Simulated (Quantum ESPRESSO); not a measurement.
Records of electronic-structure calculations.

```cif
data_alp
_symmetry_space_group_name_H-M 'F-43m'
_symmetry_Int_Tables_number 216
_cell_length_a 5.4510
_cell_length_b 5.4510
_cell_length_c 5.4510
_cell_angle_alpha 90.000
_cell_angle_beta 90.000
_cell_angle_gamma 90.000
_cell_volume 161.97
loop_
_atom_site_label
_atom_site_type_symbol
_atom_site_symmetry_multiplicity
_atom_site_Wyckoff_symbol
_atom_site_fract_x
_atom_site_fract_y
_atom_site_fract_z
_atom_site_occupancy
P1 P 4 c 0.25000 0.25000 0.25000 1
Al1 Al 4 a 0.00000 0.00000 0.00000 1
_calc_subject 'Energy-loss spectra of AlP at finite momentum'
_calc_method 'DFT, PBE, plane waves with norm-conserving potentials (PseudoDojo 0.4.1), scalar-relativistic, Liouville-Lanczos linear response at finite momentum transfer (and 1 further level or step)'
_calc_program 'Quantum ESPRESSO 7.5'
_calc_settings_of_one_run 'response mesh 10×10×10, line width 0.5 eV, cutoff 70 Ry, momentum 0.15 Å⁻¹'
_calc_cost '7 runs, 28 min in all on 4 MPI ranks of Arm Neoverse V1, shared host (the runs of this entry)'
_calc_notes 'The database entry behind the starting cell differs from later determinations by our own check (0.1 to 0.3 % short, probably kX units). The window ends at 40 eV, and stronger loss can lie above it. Excitons are missing, and the PBE gap shifts the onset of loss.'
_calc_centre_of_weight_of_the_strongest_loss_peak_in_the_window '17.0 eV'
_calc_centre_of_weight_of_the_strongest_loss_peak_in_the_window '17.2 eV'
_calc_centre_of_weight_of_the_strongest_loss_peak_in_the_window '17.6 eV'
_calc_centre_of_weight_of_the_strongest_loss_peak_in_the_window '18.1 eV'
_calc_centre_of_weight_of_the_strongest_loss_peak_in_the_window '18.7 eV'
```

[Machine, clock, banner and «Message from routine» lines are left out of the logs.]

[Logs are printed without paths, hosts, clocks, repeated set-up lines and the standing remarks that a program may print on its own settings, such as how far it seeks lower states.]

[Hosts, paths, dates, database ids (printed as entryN), source tags and the programs' standing remarks are cut or masked in the printed files.]
